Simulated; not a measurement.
**Cost against accuracy in the optics of Nb**

Settings are changed, step by step, from a base run on Nb. The cell comes from an older database entry, whose edges can differ from later determinations, mostly by under a per cent.

Program: an electronic-structure code. Level of theory: DFT, PBE, plane-wave PAW, default files, scalar-relativistic, independent-particle optical response without local fields. Results are calculated unless marked as measured.

The database entry behind the starting cell differs from later determinations by our own check (about 0.8 % long, hydrogen-cycled sample), so it need not match the best structure at ambient conditions.

### Step 1. The starting structure

It takes space group Im-3m (No. 229, cubic). The conventional cell has a = 3.328 Å, b = 3.328 Å, c = 3.328 Å, α = 90.00°, β = 90.00°, γ = 90.00°. Nearest to Nb lie 8 Nb at 2.88 Å.

### Step 2. Spectrum

The spectrum is a sum over vertical transitions between filled and empty bands at the fixed density, so many empty bands are needed.

input.yaml

```yaml
crystal:
  lattice:
    - [-1.66395, 1.66395, 1.66395]
    - [1.66395, -1.66395, 1.66395]
    - [1.66395, 1.66395, -1.66395]
  atoms:
    - { symbol: Nb, position: [0.0, 0.0, 0.0] }
kpoints:
  mp_grid: { grid: [12, 12, 12] }
scf:
  occupations: { method: fermi_dirac, width: 0.05 }
hamiltonian:
  xc: pbe
  pseudopotentials: { kind: paw }
output:
  optics:
    e_range: [0, 20]
    de: 0.05
    sigma: 0.1
    drude_damping: 0.1
    nscf_kmesh: { grid: [14, 14, 14] }
    bands: { spectra_wanted_up_to: 20 }
```

On the command line:

```console
> dft run input.yaml --threads 4 --pin off --max-ram 8192MiB --backend cpu --events-out ev --progress --plain --runs-dir out
```

Numbers of over 12 decimals in the logs are rounded to 6 here.

What it wrote:

```text
[...]
Crystal: 1 atoms, lattice volume = 18.428 Å³
Basis set: ecut = 420 eV, 369 PW (Γ)
Bands: 11, of which v1, the nominal top of the filled ones, is band 7 counted from 1 (6 counted from 0)
[...]
Space group: Im-3m (ITA 229), of the structure as read, at distance tolerance 2.6e-5 Å
k-points: 72 of 1728
[...]
SCF 1 converged in 6 iterations: F = -4552.297484 eV  dr2 = 5.32e-12
[...]
SCF converged after 6 iterations
Free energy (F): -4552.297484 eV
[...]
Fermi energy:    17.287157 eV
[...]
(head of the table of spectra)
# intraband_term = drude
# n_periodic_directions = 3
# eps1_interband_at_0(xx yy zz xy xz yz) = 87.642664 87.642664 87.642664 0.000000 0.000000 -0.000000
# eps1_interband_at_0_completed(xx yy zz) = 87.671967 87.671967 87.671967
# k_sum = mesh_cells
# eps2_relative_error = 0.0021
# drude_weight_relative_error = 0.0031
# eps1_interband_at_0_relative_error = 0.0037
# f_sum_interband_n_eff(xx yy zz) = 9.837290 9.837290 9.837290
# f_sum_interband_n_eff_momentum_only(xx yy zz) = 8.589866 8.589866 8.589866
# fermi_ev = 17.312005
# fermi_mp_grid = 14 14 14
# fermi_mp_shift = 0 0 0
# occupation_method = fermi_dirac
# smearing_width_ev = 5e-2
# drude_damping_ev = 1e-1
# drude_plasma_energy_squared_ev2(xx yy zz xy xz yz) = 79.017093 79.017093 79.017093 0.000000 -0.000000 0.000000
# drude_plasma_energy_ev(xx yy zz) = 8.889156 8.889156 8.889156
# f_sum_intraband_n_eff(xx yy zz) = 1.056057 1.056057 1.056057
# f_sum_n_eff(xx yy zz) = 10.893347 10.893347 10.893347 of n_electrons = 13.000000
```

The job ended after 5.5 s (4 threads of Arm Neoverse V1, shared host; peak memory 0.81 GiB).

Numbers from this step:

```
main peak of the optical conductivity above 1 eV, first axis : 4.302 eV
Drude plasma energy, first axis                              : 8.889 eV
bands summed                                                 : 20
spectra valid up to                                          : 30.72 eV
program's estimate of the k-sum error in Im epsilon          : 0.21 %
electrons in the f-sum                                       : 10.89
```

The Im ε, any direction has structure finer than the step of the table below, so its rows give means over 0.5 eV, whole bins alone (the curve runs from 0.3 to 20 eV). Peaks (eV: height): 2.40: 26.0, 4.30: 33.0.

The Im ε, any direction by photon energy; means over each step:

| photon energy (eV) | Im ε, any direction |
| --- | --- |
| 1.0 | 19.2 |
| 1.5 | 19.5 |
| 2.0 | 22.2 |
| 2.5 | 23.9 |
| 3.0 | 17.7 |
| 3.5 | 16.2 |
| 4.0 | 21.7 |
| 4.5 | 24.9 |
| 5.0 | 11.5 |
| 5.5 | 7.48 |
| 6.0 | 4.48 |
| 6.5 | 3.28 |
| 7.0 | 3.12 |
| 7.5 | 3.84 |
| 8.0 | 1.83 |
| 8.5 | 1.20 |
| 9.0 | 0.931 |
| 9.5 | 0.867 |
| 10.0 | 2.01 |
| 10.5 | 2.11 |
| 11.0 | 2.17 |
| 11.5 | 2.39 |
| 12.0 | 2.12 |
| 12.5 | 1.94 |
| 13.0 | 2.07 |
| 13.5 | 2.54 |
| 14.0 | 2.99 |
| 14.5 | 2.69 |
| 15.0 | 2.52 |
| 15.5 | 1.87 |
| 16.0 | 1.87 |
| 16.5 | 0.805 |
| 17.0 | 0.615 |
| 17.5 | 0.504 |
| 18.0 | 0.470 |
| 18.5 | 0.621 |
| 19.0 | 0.688 |
| 19.5 | 0.539 |

### Step 3. Functional LDA

The cell stays as it is, so only the potential changes with the functional.

This step: DFT, LDA, plane-wave PAW, default files, scalar-relativistic, independent-particle optical response without local fields.

input.yaml, as its differences from that of step 2:

```diff
@@ -12,3 +12,3 @@
 hamiltonian:
-  xc: pbe
+  xc: lda
   pseudopotentials: { kind: paw }
```

What it wrote:

```text
[...]
Crystal: 1 atoms, lattice volume = 18.428 Å³
Basis set: ecut = 420 eV, 369 PW (Γ)
Bands: 11, of which v1, the nominal top of the filled ones, is band 7 counted from 1 (6 counted from 0)
[...]
k-points: 72 of 1728
[...]
SCF 1 converged in 8 iterations: F = -4442.561368 eV  dr2 = 2.59e-13
[...]
SCF converged after 8 iterations
Free energy (F): -4442.561368 eV
[...]
Fermi energy:    17.003532 eV
[...]
(head of the table of spectra)
# intraband_term = drude
# n_periodic_directions = 3
[...]
# eps1_interband_at_0_completed(xx yy zz) = 88.877983 88.877983 88.877983
# k_sum = mesh_cells
# eps2_relative_error = 0.0022
# drude_weight_relative_error = 0.0036
# eps1_interband_at_0_relative_error = 0.0037
# f_sum_interband_n_eff(xx yy zz) = 9.834225 9.834225 9.834225
# f_sum_interband_n_eff_momentum_only(xx yy zz) = 8.613416 8.613416 8.613416
# fermi_ev = 17.032518
# fermi_mp_grid = 14 14 14
# fermi_mp_shift = 0 0 0
# occupation_method = fermi_dirac
# smearing_width_ev = 5e-2
# drude_damping_ev = 1e-1
[...]
# drude_plasma_energy_ev(xx yy zz) = 8.926792 8.926792 8.926792
# f_sum_intraband_n_eff(xx yy zz) = 1.065018 1.065018 1.065018
# f_sum_n_eff(xx yy zz) = 10.899243 10.899243 10.899243 of n_electrons = 13.000000
```

Elapsed: 5.5 s, on 4 threads; peak memory 0.81 GiB.

Numbers from this step:

* main peak of the optical conductivity above 1 eV, first axis: 4.266 eV
* Drude plasma energy, first axis: 8.927 eV
* spectra valid up to: 30.62 eV
* program's estimate of the k-sum error in Im epsilon: 0.22 %
* electrons in the f-sum: 10.90

The Im ε has structure finer than the step of the table below, so its rows give means over 1 eV, whole bins alone (the curve runs from 0.3 to 20 eV). Peaks (eV: height): base run 2.4: 26.0, 4.3: 33.0; functional LDA 2.4: 26.6, 4.2: 33.2.

The runs together. Table of Im ε by photon energy; means over each step:

| photon energy (eV) | base run | functional LDA |
| --- | --- | --- |
| 1 | 24.3 | 24.8 |
| 2 | 22.4 | 23.1 |
| 3 | 18.5 | 18.5 |
| 4 | 22.4 | 22.9 |
| 5 | 12.7 | 12.4 |
| 6 | 4.87 | 4.77 |
| 7 | 3.48 | 3.53 |
| 8 | 1.97 | 1.89 |
| 9 | 0.957 | 0.939 |
| 10 | 1.73 | 1.91 |
| 11 | 2.24 | 2.20 |
| 12 | 2.14 | 2.05 |
| 13 | 2.12 | 1.99 |
| 14 | 2.86 | 2.78 |
| 15 | 2.42 | 2.42 |
| 16 | 1.59 | 1.65 |
| 17 | 0.607 | 0.619 |
| 18 | 0.496 | 0.493 |
| 19 | 0.650 | 0.652 |

The conductivity's main peak above 1 eV goes from 4.30 to 4.27 eV and the Drude plasma energy along the first axis goes from 8.89 to 8.93 eV, at about the same cost.

### Step 4. Functional r2SCAN

r2SCAN is a meta-GGA; through the kinetic-energy density it tends to open gaps somewhat over a GGA.

This step: DFT, r2SCAN, plane-wave PAW, default files, scalar-relativistic, independent-particle optical response without local fields.

input.yaml, as its differences from that of step 3:

```diff
@@ -12,3 +12,3 @@
 hamiltonian:
-  xc: lda
+  xc: r2scan
   pseudopotentials: { kind: paw }
```

What it wrote:

```text
[...]
Crystal: 1 atoms, lattice volume = 18.428 Å³
Basis set: ecut = 500 eV, 459 PW (Γ), exchange–correlation on 96×96×96 points (64 copies of the dense FFT grid, shifted against one another)
Bands: 11, of which v1, the nominal top of the filled ones, is band 7 counted from 1 (6 counted from 0)
[...]
k-points: 72 of 1728
[...]
SCF 1 converged in 8 iterations: F = -4563.640294 eV  dr2 = 8.83e-14
[...]
SCF converged after 8 iterations
Free energy (F): -4563.640294 eV
[...]
Fermi energy:    17.258390 eV
[...]
(head of the table of spectra)
# intraband_term = drude
# n_periodic_directions = 3
[...]
# eps1_interband_at_0_completed(xx yy zz) = 83.388862 83.388862 83.388862
# k_sum = mesh_cells
# eps2_relative_error = 0.0020
# drude_weight_relative_error = 0.0027
# eps1_interband_at_0_relative_error = 0.0037
# f_sum_interband_n_eff(xx yy zz) = 10.301648 10.301648 10.301648
# f_sum_interband_n_eff_momentum_only(xx yy zz) = 8.224611 8.224611 8.224611
# fermi_ev = 17.270112
# fermi_mp_grid = 14 14 14
# fermi_mp_shift = 0 0 0
# occupation_method = fermi_dirac
# smearing_width_ev = 5e-2
# drude_damping_ev = 1e-1
[...]
# drude_plasma_energy_ev(xx yy zz) = 9.013180 9.013180 9.013180
# f_sum_intraband_n_eff(xx yy zz) = 1.085731 1.085731 1.085731
# f_sum_n_eff(xx yy zz) = 11.387380 11.387380 11.387380 of n_electrons = 13.000000
```

Run time: 8.8 s. Hardware: 4 threads; peak memory 0.86 GiB.

Read-outs, printed or worked out from the files:

```
main peak of the optical conductivity above 1 eV, first axis : 4.640 eV
Drude plasma energy, first axis                              : 9.013 eV
spectra valid up to                                          : 32.34 eV
program's estimate of the k-sum error in Im epsilon          : 0.2 %
electrons in the f-sum                                       : 11.39
```

The Im ε has structure finer than the step of the table below, so its rows give means over 0.5 eV, whole bins alone (the curve runs from 0.3 to 20 eV). Peaks (eV: height): base run 2.40: 26.0, 4.30: 33.0; functional r2SCAN 2.60: 23.2, 4.65: 30.8.

The runs together. Im ε against photon energy; means over each step:

| photon energy (eV) | base run | functional r2SCAN |
| --- | --- | --- |
| 1.0 | 19.2 | 17.3 |
| 1.5 | 19.5 | 15.6 |
| 2.0 | 22.2 | 18.1 |
| 2.5 | 23.9 | 21.9 |
| 3.0 | 17.7 | 18.6 |
| 3.5 | 16.2 | 15.1 |
| 4.0 | 21.7 | 15.4 |
| 4.5 | 24.9 | 25.1 |
| 5.0 | 11.5 | 18.1 |
| 5.5 | 7.48 | 8.89 |
| 6.0 | 4.48 | 6.46 |
| 6.5 | 3.28 | 3.97 |
| 7.0 | 3.12 | 2.88 |
| 7.5 | 3.84 | 2.79 |
| 8.0 | 1.83 | 3.82 |
| 8.5 | 1.20 | 1.85 |
| 9.0 | 0.931 | 1.22 |
| 9.5 | 0.867 | 0.952 |
| 10.0 | 2.01 | 0.849 |
| 10.5 | 2.11 | 0.997 |
| 11.0 | 2.17 | 2.32 |
| 11.5 | 2.39 | 2.22 |
| 12.0 | 2.12 | 2.41 |
| 12.5 | 1.94 | 2.28 |
| 13.0 | 2.07 | 2.06 |
| 13.5 | 2.54 | 2.11 |
| 14.0 | 2.99 | 2.59 |
| 14.5 | 2.69 | 2.95 |
| 15.0 | 2.52 | 2.85 |
| 15.5 | 1.87 | 2.57 |
| 16.0 | 1.87 | 2.09 |
| 16.5 | 0.805 | 1.86 |
| 17.0 | 0.615 | 1.08 |
| 17.5 | 0.504 | 0.614 |
| 18.0 | 0.470 | 0.555 |
| 18.5 | 0.621 | 0.462 |
| 19.0 | 0.688 | 0.468 |
| 19.5 | 0.539 | 0.633 |

The conductivity's main peak above 1 eV goes from 4.30 to 4.64 eV and the Drude plasma energy along the first axis goes from 8.89 to 9.01 eV, at 1.6 times the base run's time.

### Step 5. Spin-orbit coupling

Does spin-orbit coupling matter here? It needs spinor wave functions, so it costs several times more.

This step: DFT, PBE, plane-wave PAW, default files, with spin-orbit coupling, independent-particle optical response without local fields.

input.yaml, as its differences from that of step 4:

```diff
@@ -12,4 +12,7 @@
 hamiltonian:
-  xc: r2scan
-  pseudopotentials: { kind: paw }
+  xc: pbe
+  pseudopotentials: { kind: paw_fr }
+magnetization:
+  noncollinear: true
+  spin_orbit: true
 output:
```

What it wrote:

```text
[...]
Crystal: 1 atoms, lattice volume = 18.428 Å³
Basis set: ecut = 420 eV, 369 PW (Γ)
Bands: 22, of which v1, the nominal top of the filled ones, is band 13 counted from 1 (12 counted from 0)
[...]
k-points: 72 of 1728
[...]
SCF 1 converged in 8 iterations: F = -4553.297672 eV  dr2 = 6.86e-14
[...]
SCF converged after 8 iterations
Magnetization: |M| = 0.0000 μB,  M = (+0.0000, +0.0000, +0.0000) μB
[...]
Free energy (F): -4553.297672 eV
[...]
Fermi energy:    17.286208 eV
[...]
(head of the table of spectra)
# intraband_term = drude
# n_periodic_directions = 3
[...]
# eps1_interband_at_0_completed(xx yy zz) = 95.090128 95.090128 95.090128
# k_sum = mesh_cells
# eps2_relative_error = 0.0022
# drude_weight_relative_error = 0.0030
# eps1_interband_at_0_relative_error = 0.0037
# f_sum_interband_n_eff(xx yy zz) = 9.843642 9.843642 9.843642
# f_sum_interband_n_eff_momentum_only(xx yy zz) = 8.596137 8.596137 8.596137
# fermi_ev = 17.311090
# fermi_mp_grid = 14 14 14
# fermi_mp_shift = 0 0 0
# occupation_method = fermi_dirac
# smearing_width_ev = 5e-2
# drude_damping_ev = 1e-1
[...]
# drude_plasma_energy_ev(xx yy zz) = 8.869792 8.869792 8.869792
# f_sum_intraband_n_eff(xx yy zz) = 1.051461 1.051461 1.051461
# f_sum_n_eff(xx yy zz) = 10.895103 10.895103 10.895103 of n_electrons = 13.000000
```

It took 29 s on 4 threads; peak memory 1.2 GiB; 1.9 min of CPU time.

Numbers from this step:

- main peak of the optical conductivity above 1 eV, first axis: 4.309 eV
- Drude plasma energy, first axis: 8.870 eV
- bands summed: 40
- spectra valid up to: 30.69 eV
- program's estimate of the k-sum error in Im epsilon: 0.22 %
- electrons in the f-sum: 10.90

The Im ε has structure finer than the step of the table below, so its rows give means over 0.5 eV, whole bins alone (the curve runs from 0.3 to 20 eV). Peaks (eV: height): base run 2.40: 26.0, 4.30: 33.0; spin-orbit coupling 2.40: 25.9, 4.30: 33.0.

The runs together. Table of Im ε by photon energy; means over each step:

| photon energy (eV) | base run | spin-orbit coupling |
| --- | --- | --- |
| 1.0 | 19.2 | 19.1 |
| 1.5 | 19.5 | 19.4 |
| 2.0 | 22.2 | 22.1 |
| 2.5 | 23.9 | 24.0 |
| 3.0 | 17.7 | 17.8 |
| 3.5 | 16.2 | 16.2 |
| 4.0 | 21.7 | 21.4 |
| 4.5 | 24.9 | 25.0 |
| 5.0 | 11.5 | 11.5 |
| 5.5 | 7.48 | 7.52 |
| 6.0 | 4.48 | 4.50 |
| 6.5 | 3.28 | 3.30 |
| 7.0 | 3.12 | 3.06 |
| 7.5 | 3.84 | 3.88 |
| 8.0 | 1.83 | 1.84 |
| 8.5 | 1.20 | 1.20 |
| 9.0 | 0.931 | 0.934 |
| 9.5 | 0.867 | 0.868 |
| 10.0 | 2.01 | 2.00 |
| 10.5 | 2.11 | 2.10 |
| 11.0 | 2.17 | 2.17 |
| 11.5 | 2.39 | 2.39 |
| 12.0 | 2.12 | 2.13 |
| 12.5 | 1.94 | 1.93 |
| 13.0 | 2.07 | 2.08 |
| 13.5 | 2.54 | 2.55 |
| 14.0 | 2.99 | 2.99 |
| 14.5 | 2.69 | 2.68 |
| 15.0 | 2.52 | 2.52 |
| 15.5 | 1.87 | 1.87 |
| 16.0 | 1.87 | 1.87 |
| 16.5 | 0.805 | 0.812 |
| 17.0 | 0.615 | 0.620 |
| 17.5 | 0.504 | 0.508 |
| 18.0 | 0.470 | 0.472 |
| 18.5 | 0.621 | 0.619 |
| 19.0 | 0.688 | 0.689 |
| 19.5 | 0.539 | 0.540 |

The conductivity's main peak above 1 eV hardly moves (4.302 to 4.309 eV) and the Drude plasma energy along the first axis goes from 8.89 to 8.87 eV, at 5.3 times the base run's time.

### Step 6. Runs side by side

Times are for 4 threads of Arm Neoverse V1, shared host. The series side by side:

| no. | run | main peak of the optical conductivity above 1 eV, first axis (eV) | Drude plasma energy, first axis (eV) | time | memory (GiB) |
| --- | --- | --- | --- | --- | --- |
| 1 | spectrum | 4.302 | 8.889 | 5.5 s | 0.81 |
| 2 | functional LDA | 4.266 | 8.927 | 5.5 s | 0.81 |
| 3 | functional r2SCAN | 4.640 | 9.013 | 8.8 s | 0.86 |
| 4 | spin-orbit coupling | 4.309 | 8.870 | 29 s | 1.2 |

### Step 7. Outcome

```json
{
  "main peak of the optical conductivity above 1 eV, first axis": "4.30 eV",
  "Drude plasma energy, first axis": "8.89 eV"
}
```

The Drude plasma energy along the first axis moves most in “functional r2SCAN” (+1 %). It changes by under 1 % in “functional LDA” and “spin-orbit coupling”. Along x the bare Drude plasma energy is 8.9 eV; Re ε first rises through zero at 2.10 eV, far lower, because interband transitions screen the carriers. Im ε is 23 there, so the loss peak at that energy is weak. In the base run ε includes the program's bounded estimate of what the bands above those summed add. The carriers' damping of 0.1 eV is typed, not computed; at 0.8 eV the carriers give 69 % of Im ε along the first axis; the rest comes from the sum over bands, which at low energy also holds close bands and the noise of the mesh. The Fermi-Dirac width of 0.05 eV acts as an electron temperature of 580 K in the carriers' term.

[Logs are printed without paths, hosts, clocks, repeated set-up lines and the standing remarks that a program may print on its own settings, such as how far it seeks lower states.]

[Hosts, paths, dates, database ids (printed as entryN), source tags and the programs' standing remarks are cut or masked in the printed files.]
